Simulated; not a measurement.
# Optical spectrum of Li4NF (model structure), level by level, part 2 of 2

Aim: to see which settings the spectrum of Li4NF (model structure) depends on, and what each costs. The cell was made here by substitution or stacking, whether or not such a phase is known. It was built so: All Cl replaced by F in the R-3m structure of Li4NCl.

DFT, PBE, plane-wave PAW, default files, scalar-relativistic, independent-particle optical response without local fields.

So far, electronic dielectric constant ε∞, mean over x, y and z (by symmetry where fewer were run): step 3 (spectrum) 4.47.

### 7. Volume, -4 %

How does the response follow a deformation of the cell?

This step: DFT, PBE, plane-wave PAW, default files, scalar-relativistic, independent-particle optical response without local fields.

input.yaml

```yaml
crystal:
  lattice:
    - [1.7103516754, 0.9874720002, 5.8038703301]
    - [-1.7103516754, 0.9874720002, 5.8038703301]
    - [0.0, -1.9749440004, 5.8038703301]
  atoms:
    - { symbol: F, position: [0.5, 0.5, 0.5] }
    - { symbol: "N", position: [0.0, 0.0, 0.0] }
    - { symbol: Li, position: [0.3515434435, 0.3515434435, 0.3515434435] }
    - { symbol: Li, position: [0.6484565565, 0.6484565565, 0.6484565565] }
    - { symbol: Li, position: [0.1084656008, 0.1084656008, 0.1084656008] }
    - { symbol: Li, position: [0.8915343992, 0.8915343992, 0.8915343992] }
kpoints:
  mp_grid: { grid: [8, 8, 8] }
scf:
  occupations: { method: fixed }
hamiltonian:
  xc: pbe
  pseudopotentials: { kind: paw }
output:
  optics:
    e_range: [0, 20]
    de: 0.05
    sigma: 0.15
    nscf_kmesh: { grid: [8, 8, 8] }
    bands: auto
```

The run is started by

```sh
> dft run input.yaml --threads 2 --pin off --max-ram 5120MiB --backend cpu --events-out ev --progress --plain --runs-dir out
```

Numbers of over 12 decimals in the logs are rounded to 6 here.

The log of the run:

```text
[...]
Crystal: 6 atoms, lattice volume = 58.814 Å³
Basis set: ecut = 420 eV, 1135 PW (Γ), FFT grids on a1−a3, a2−a3, a3
Bands: 18, of which v1, the nominal top of the filled ones, is band 12 counted from 1 (11 counted from 0)
[...]
k-points: 65 of 512
[...]
SCF 1 converged in 9 iterations: F = -2015.220097 eV  dr2 = 5.70e-13
[...]
SCF converged after 9 iterations
Free energy (F): -2015.220097 eV
[...]
Fermi energy:    4.136424 eV
[...]
(head of the table of spectra)
# eps_inf(xx yy zz) = 4.459880 4.459880 4.134431
# eps_inf_bands = all
# eps_inf_summed_bands(xx yy zz) = 4.437469 4.437469 4.112682
# eps_inf_completed(xx yy zz) = 4.459880 4.459880 4.134431
# k_sum = mesh_cells
# eps2_relative_error = 0.0007
# eps_inf_relative_error = 0.0038
# f_sum_n_eff(xx yy zz) = 15.532708 15.532708 15.606726 of n_electrons = 24.000000
# f_sum_n_eff_momentum_only(xx yy zz) = 12.085674 12.085674 12.125899
# n_bands = 59
# n_bands_set_by = photon_energy
# valid_up_to_ev = 41.673028
# evaluated_top_ev = 93.050000
# all_electron_strengths = true
# band_completion = completed
# lanczos_steps = 5
# wanted_up_to_ev = 30.836615
# change_inside_cells = 0.0001 (estimated)
```

Elapsed: 60 s, on 2 threads of Arm Neoverse V2, shared host; peak memory 0.9 GiB.

Read-outs, printed or worked out from the files:

* electronic dielectric constant ε∞, mean over x, y and z (by symmetry where fewer were run): 4.351
* absorption onset, first axis (α over 10⁴ cm⁻¹, or the direct gap if that lies higher): 0.8931 eV
* main peak of Im epsilon, first axis: 8.944 eV
* photocurrent from vertical transitions in a film 500 nm thick on a perfect mirror (two passes), AM1.5G, no front reflection, all carriers collected: 50.29 mA/cm²
* least direct gap on the mesh: 0.8880 eV
* spectra valid up to: 41.67 eV
* program's estimate of the k-sum error in Im epsilon: 0.07 %
* electrons in the f-sum: 15.53

The atoms keep their fractional positions in the strained cell; they aren't relaxed.

The Im ε, E ∥ x or y has structure finer than the step of the table below, so its rows give means over 0.5 eV, whole bins alone (the curve runs from 0 to 20 eV). Peaks (eV: height): base run 1.10: 1.50, 3.95: 5.13, 7.70: 3.30, 8.75: 5.19, 15.30: 1.39; volume, -4 % 1.25: 1.35, 4.10: 4.89, 7.95: 3.28, 8.95: 5.23, 15.60: 1.45.

The runs together, line E ∥ x or y. Im ε, E ∥ x or y against photon energy; means over each step:

```csv
photon energy (eV),base run,"volume, -4 %"
0.5,0.0620,0.00765
1.0,1.25,0.858
1.5,1.22,1.21
2.0,0.764,0.802
2.5,0.644,0.623
3.0,2.68,2.40
3.5,4.29,4.14
4.0,4.51,4.56
4.5,2.43,2.62
5.0,2.09,2.23
5.5,1.05,1.30
6.0,0.560,0.705
6.5,0.352,0.335
7.0,0.634,0.399
7.5,2.43,1.24
8.0,2.51,2.94
8.5,3.71,2.73
9.0,4.25,4.80
9.5,2.85,3.38
10.0,1.98,2.42
10.5,2.13,1.91
11.0,2.00,2.28
11.5,0.897,1.55
12.0,0.580,0.685
12.5,0.808,0.590
13.0,1.16,0.920
13.5,1.26,1.25
14.0,1.12,1.24
14.5,1.10,1.15
15.0,1.16,1.10
15.5,1.26,1.30
16.0,0.971,1.20
16.5,0.797,0.938
17.0,0.557,0.770
17.5,0.429,0.546
18.0,0.421,0.419
18.5,0.521,0.426
19.0,0.475,0.531
19.5,0.413,0.483
```

ε∞ goes from 4.47 to 4.35, the least direct gap goes from 0.776 to 0.888 eV, the onset goes from 0.781 to 0.893 eV and the main peak goes from 8.74 to 8.94 eV, at about the same cost.

### 8. Bands of the ground state alone

The geometry of step 3 again, with the band count changed.

How many empty bands does the window need?

input.yaml: that of step 7 with these lines changed.

```diff
@@ -2,5 +2,5 @@
   lattice:
-    - [1.7103516754, 0.9874720002, 5.8038703301]
-    - [-1.7103516754, 0.9874720002, 5.8038703301]
-    - [0.0, -1.9749440004, 5.8038703301]
+    - [1.7337840622, 1.001000695, 5.883385284]
+    - [-1.7337840622, 1.001000695, 5.883385284]
+    - [0.0, -2.00200139, 5.883385284]
   atoms:
@@ -16,2 +16,3 @@
   occupations: { method: fixed }
+  n_extra_bands: 18
 hamiltonian:
@@ -25,2 +26,2 @@
     nscf_kmesh: { grid: [8, 8, 8] }
-    bands: auto
+    bands: scf
```

The log of the run:

```text
[...]
Crystal: 6 atoms, lattice volume = 61.264 Å³
Basis set: ecut = 420 eV, 1219 PW (Γ), FFT grids on a1−a3, a2−a3, a3
Bands: 30, of which v1, the nominal top of the filled ones, is band 12 counted from 1 (11 counted from 0)
[...]
k-points: 65 of 512
[...]
SCF 1 converged in 9 iterations: F = -2015.237636 eV  dr2 = 2.26e-12
[...]
SCF converged after 9 iterations
Free energy (F): -2015.237636 eV
[...]
Fermi energy:    3.857234 eV
[...]
(head of the table of spectra)
# eps_inf(xx yy zz) = 4.515992 4.515992 4.099962
# eps_inf_bands = summed_by_request
# eps_inf_summed_bands(xx yy zz) = 4.515992 4.515992 4.099962
# k_sum = mesh_cells
# eps2_relative_error = 0.0011
# eps_inf_relative_error = 0.0037
# f_sum_n_eff(xx yy zz) = 10.470445 10.470445 10.200765 of n_electrons = 24.000000
# f_sum_n_eff_momentum_only(xx yy zz) = 9.545051 9.545051 9.324067
# n_bands = 30
# valid_up_to_ev = 17.812056
# loss_band_truncation_warned_of = loss_summed_bands_zz
# evaluated_top_ev = 69.250000
# all_electron_strengths = true
```

The job ended after 29 s (2 threads; peak memory 0.74 GiB).

Numbers from this step:

| Quantity | Value |
| --- | --- |
| electronic dielectric constant ε∞, mean over x, y and z (by symmetry where fewer were run) | 4.377 |
| absorption onset, first axis (α over 10⁴ cm⁻¹, or the direct gap if that lies higher) | 0.7800 eV |
| main peak of Im epsilon, first axis | 8.740 eV |
| photocurrent from vertical transitions in a film 500 nm thick on a perfect mirror (two passes), AM1.5G, no front reflection, all carriers collected | 53.86 mA/cm² |
| least direct gap on the mesh | 0.7761 eV |
| bands summed | 30 |
| spectra valid up to | 17.81 eV |
| program's estimate of the k-sum error in Im epsilon | 0.11 % |
| electrons in the f-sum | 10.47 |

The runs together, line E ∥ x or y. Im ε, E ∥ x or y against photon energy; read off at these points:

```csv
photon energy (eV),base run,bands of the ground state alone
0.0,0,0
1.0,1.44,1.44
2.0,0.749,0.749
3.0,2.83,2.83
4.0,5.06,5.06
5.0,2.15,2.15
6.0,0.558,0.557
7.0,0.564,0.564
7.7,3.30,3.31
8.0,2.39,2.39
8.8,5.11,5.11
9.0,4.17,4.17
10.0,1.95,1.95
10.6,2.33,2.33
11.0,2.05,2.05
12.0,0.563,0.564
13.0,1.14,1.14
14.0,1.10,1.10
15.0,1.10,1.10
16.0,0.956,0.956
17.0,0.558,0.559
18.0,0.398,-
19.0,0.474,-
20.0,0.407,-
```

ε∞ goes from 4.47 to 4.38, the least direct gap stays at 0.776 eV, the onset hardly moves (0.7811 to 0.7800 eV) and the main peak stays at 8.74 eV, in 49 % of the base run's time. This run lacks the estimate for the higher bands; the summed bands alone gave 4.45 in the other.

### 9. Cost and result

Missteps, static runs and runs along another axis are left out of this table.

Times are for 2 threads of Arm Neoverse V2, shared host. The runs compared:

```csv
no.,run,"main peak of Im epsilon, first axis (eV)","absorption onset, first axis (α over 10⁴ cm⁻¹, or the direct gap if that lies higher) (eV)",least direct gap on the mesh (eV),"electronic dielectric constant ε∞, mean over x, y and z (by symmetry where fewer were run)",time,memory (GiB)
1,spectrum,8.741,0.7811,0.7761,4.472,60 s,0.91
2,"line width, 0.05 eV",3.961,0.7937,0.7761,4.467,66 s,0.9
3,norm-conserving files,8.743,0.7865,0.7812,4.463,93 s,1.4
4,"volume, -4 %",8.944,0.8931,0.8880,4.351,60 s,0.9
5,bands of the ground state alone,8.740,0.7800,0.7761,4.377,29 s,0.74
```

### 10. Summary of results

```
electronic dielectric constant ε∞, mean over x, y and z (by symmetry where fewer were run) (independent particles)                                  : 4.47
absorption onset, first axis (α over 10⁴ cm⁻¹, or the direct gap if that lies higher)                                                               : 0.781 eV
main peak of Im epsilon, first axis                                                                                                                 : 8.74 eV
centre of weight of the strongest loss peak in the window, first axis                                                                               : 11.7 eV
photocurrent from vertical transitions in a film 500 nm thick on a perfect mirror (two passes), AM1.5G, no front reflection, all carriers collected : 53.8 mA/cm²
```

**Reading.** ε∞, missteps apart, moves most in “volume, -4 %” (-3 %) and “bands of the ground state alone, against the summed bands alone” (-2 %). It changes by under 1 % in “norm-conserving files” and “line width, 0.05 eV”. Absorption passes 10⁴ cm⁻¹ from the direct gap on, 0.78 eV, in the infrared, so it absorbs across the visible. Excitons and phonon-assisted transitions are missing, and so are local fields; PBE gaps are as a rule too small, which pulls the onset down and ε∞ up. In the base run ε includes the program's bounded estimate of what the bands above those summed add.

[Logs are printed without paths, hosts, clocks, repeated set-up lines and the standing remarks that a program may print on its own settings, such as how far it seeks lower states.]

[Hosts, paths, dates, database ids (printed as entryN), source tags and the programs' standing remarks are cut or masked in the printed files.]
